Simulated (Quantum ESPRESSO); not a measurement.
Computed results, one entry a study.

```
! title: Mn2N: parallel and opposed starts
! method: PBEsol with U = 4 eV on Mn d (ortho-atomic projectors); plane waves with GBRV 1.5 PBEsol potentials, no spin-orbit coupling, projections on orthogonalised atomic orbitals (and 2 further levels or steps)
! program: Quantum ESPRESSO 7.5
! settings of one run: GBRV 1.5 PBEsol, potential files N: n_pbesol_v1.2.uspp.F.UPF, Mn: mn_pbesol_v1.5.uspp.F.UPF, cutoff 544.23 eV, 4×4×4 k-mesh, 91 bands, fermi-dirac occupations, smearing width 0.05 eV, collinear spin, SCF threshold 2.40e-8, Hubbard form dudarev, Hubbard projectors ortho-atomic, starting moments 4.5 -4.5 4.5 -4.5 4.5 -4.5 -4.5 4.5 0 0 0 0 μB
! cost: 5 runs, 14 min in all on 4 MPI ranks of Intel Xeon Platinum 8488C (Sapphire Rapids), shared host (the runs of this entry)
! lowest state found: antiferromagnetic (from antiferro +-+-+--+)
! largest site moment: 3.34 μB
! next state with moments: antiferromagnetic, 44.5 meV a seeded atom higher
CELL_PARAMETERS angstrom
4.39071 0.00000 0.00000
0.00000 5.62292 0.00000
0.00000 0.00000 4.87247
ATOMIC_POSITIONS crystal
Mn 0.74546 0.37653 0.08237
Mn 0.24546 0.12347 0.91763
Mn 0.75454 0.12347 0.58237
Mn 0.25454 0.37653 0.41763
Mn 0.74546 0.62347 0.58237
Mn 0.24546 0.87653 0.41763
Mn 0.75454 0.87653 0.08237
Mn 0.25454 0.62347 0.91763
N 0.00000 0.37217 0.75000
N 0.50000 0.12783 0.25000
N 0.00000 0.62783 0.25000
N 0.50000 0.87217 0.75000
```

[Logs and program files are shortened in this print: banners, set-up blocks, solver, clock and traceback lines can be left out without a mark of their own.]

[Logs are printed without paths, hosts, clocks, repeated set-up lines and the standing remarks that a program may print on its own settings, such as how far it seeks lower states.]

[Hosts, paths, dates, database ids (printed as entryN), source tags and the programs' standing remarks are cut or masked in the printed files.]

[Where a cell is said to come from a database of computed structures, the database is the Materials Project.]
